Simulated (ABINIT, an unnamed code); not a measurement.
Two runs on CsHgF3 (Pm-3m).

```xyz
5
Lattice="4.5700 0.0000 0.0000 0.0000 4.5700 0.0000 0.0000 0.0000 4.5700" Properties=species:S:1:pos:R:3 pbc="T T T"
Cs    0.0000    0.0000    0.0000
Hg    2.2850    2.2850    2.2850
F     0.0000    2.2850    2.2850
F     2.2850    0.0000    2.2850
F     2.2850    2.2850    0.0000
```

The cell and positions come from the Crystallography Open Database and are kept as given unless a step says otherwise. Spin-orbit coupling is left out unless a run names it.

The first (ABINIT, G0W0 on LDA, norm-conserving files, 2×2×2 mesh, 97 bands, screening to 122.5 eV, Godby-Needs plasmon pole) moved the gap on the mesh from 0.45 eV to 2.30 eV.

Question: What gap does the second give (unnamed code, G0W0 on LDA, norm-conserving files, 2×2×2 mesh, 97 bands, screening to 122.45 eV, Godby-Needs plasmon pole)?

2.37 eV, that is +0.06 eV from the first. The unnamed code solves the quasiparticle equation, where the first program linearises it; linearised, the unnamed code gives 2.375 eV. The starting gaps are 0.445 eV and 0.453 eV, so the corrections differ by +0.057 eV. No run here separates the causes.

In the G0W0 run levels were corrected at 2 k points alone, so a gap called «on the mesh» is the least over those, and an edge elsewhere would be missed.

The 2×2×2 mesh is coarse for this cell (its supercell is 9 Å along the shortest edge). The RPA ε∞ on it, from the LDA start, is 3.38; such meshes misread the long-range screening, most where the gap is narrow.

Measured cost of the runs behind these results (LDA, CsHgF3, 5 atoms, k-mesh 2×2×2, plasmon pole):

| program | run | cutoff | bands | empty bands | screening cutoff | hardware | wall time |
| --- | --- | --- | --- | --- | --- | --- | --- |
| unnamed code | G0W0 | 979.6 eV | – | 72 | 122.5 eV | 56 threads of Arm Neoverse N1, host not shared | 1.8 s |

Each time is that of one step. Some steps read the files of earlier runs, which need not all be listed here.

[Paths, hosts, dates, memory and timing lines, banners, echoed tables and standing remarks are left out of the program output.]

[Logs are printed without paths, hosts, clocks, repeated set-up lines and the standing remarks that a program may print on its own settings, such as how far it seeks lower states.]

[Runs of the session that timed out or met a known fault of the program may be left out.]

[Hosts, paths, dates, database ids (printed as entryN), source tags and the programs' standing remarks are cut or masked in the printed files.]

[G0W0 gaps are taken among the corrected bands and points alone; a level outside them can change the order at an edge.]

[Where the unnamed code stands beside ABINIT at settings called matched, ABINIT's density can come from a denser mesh and the files from another edition; pairs whose starting gaps differed by over 0.03 eV were left out, so agreement reads better than it is.]
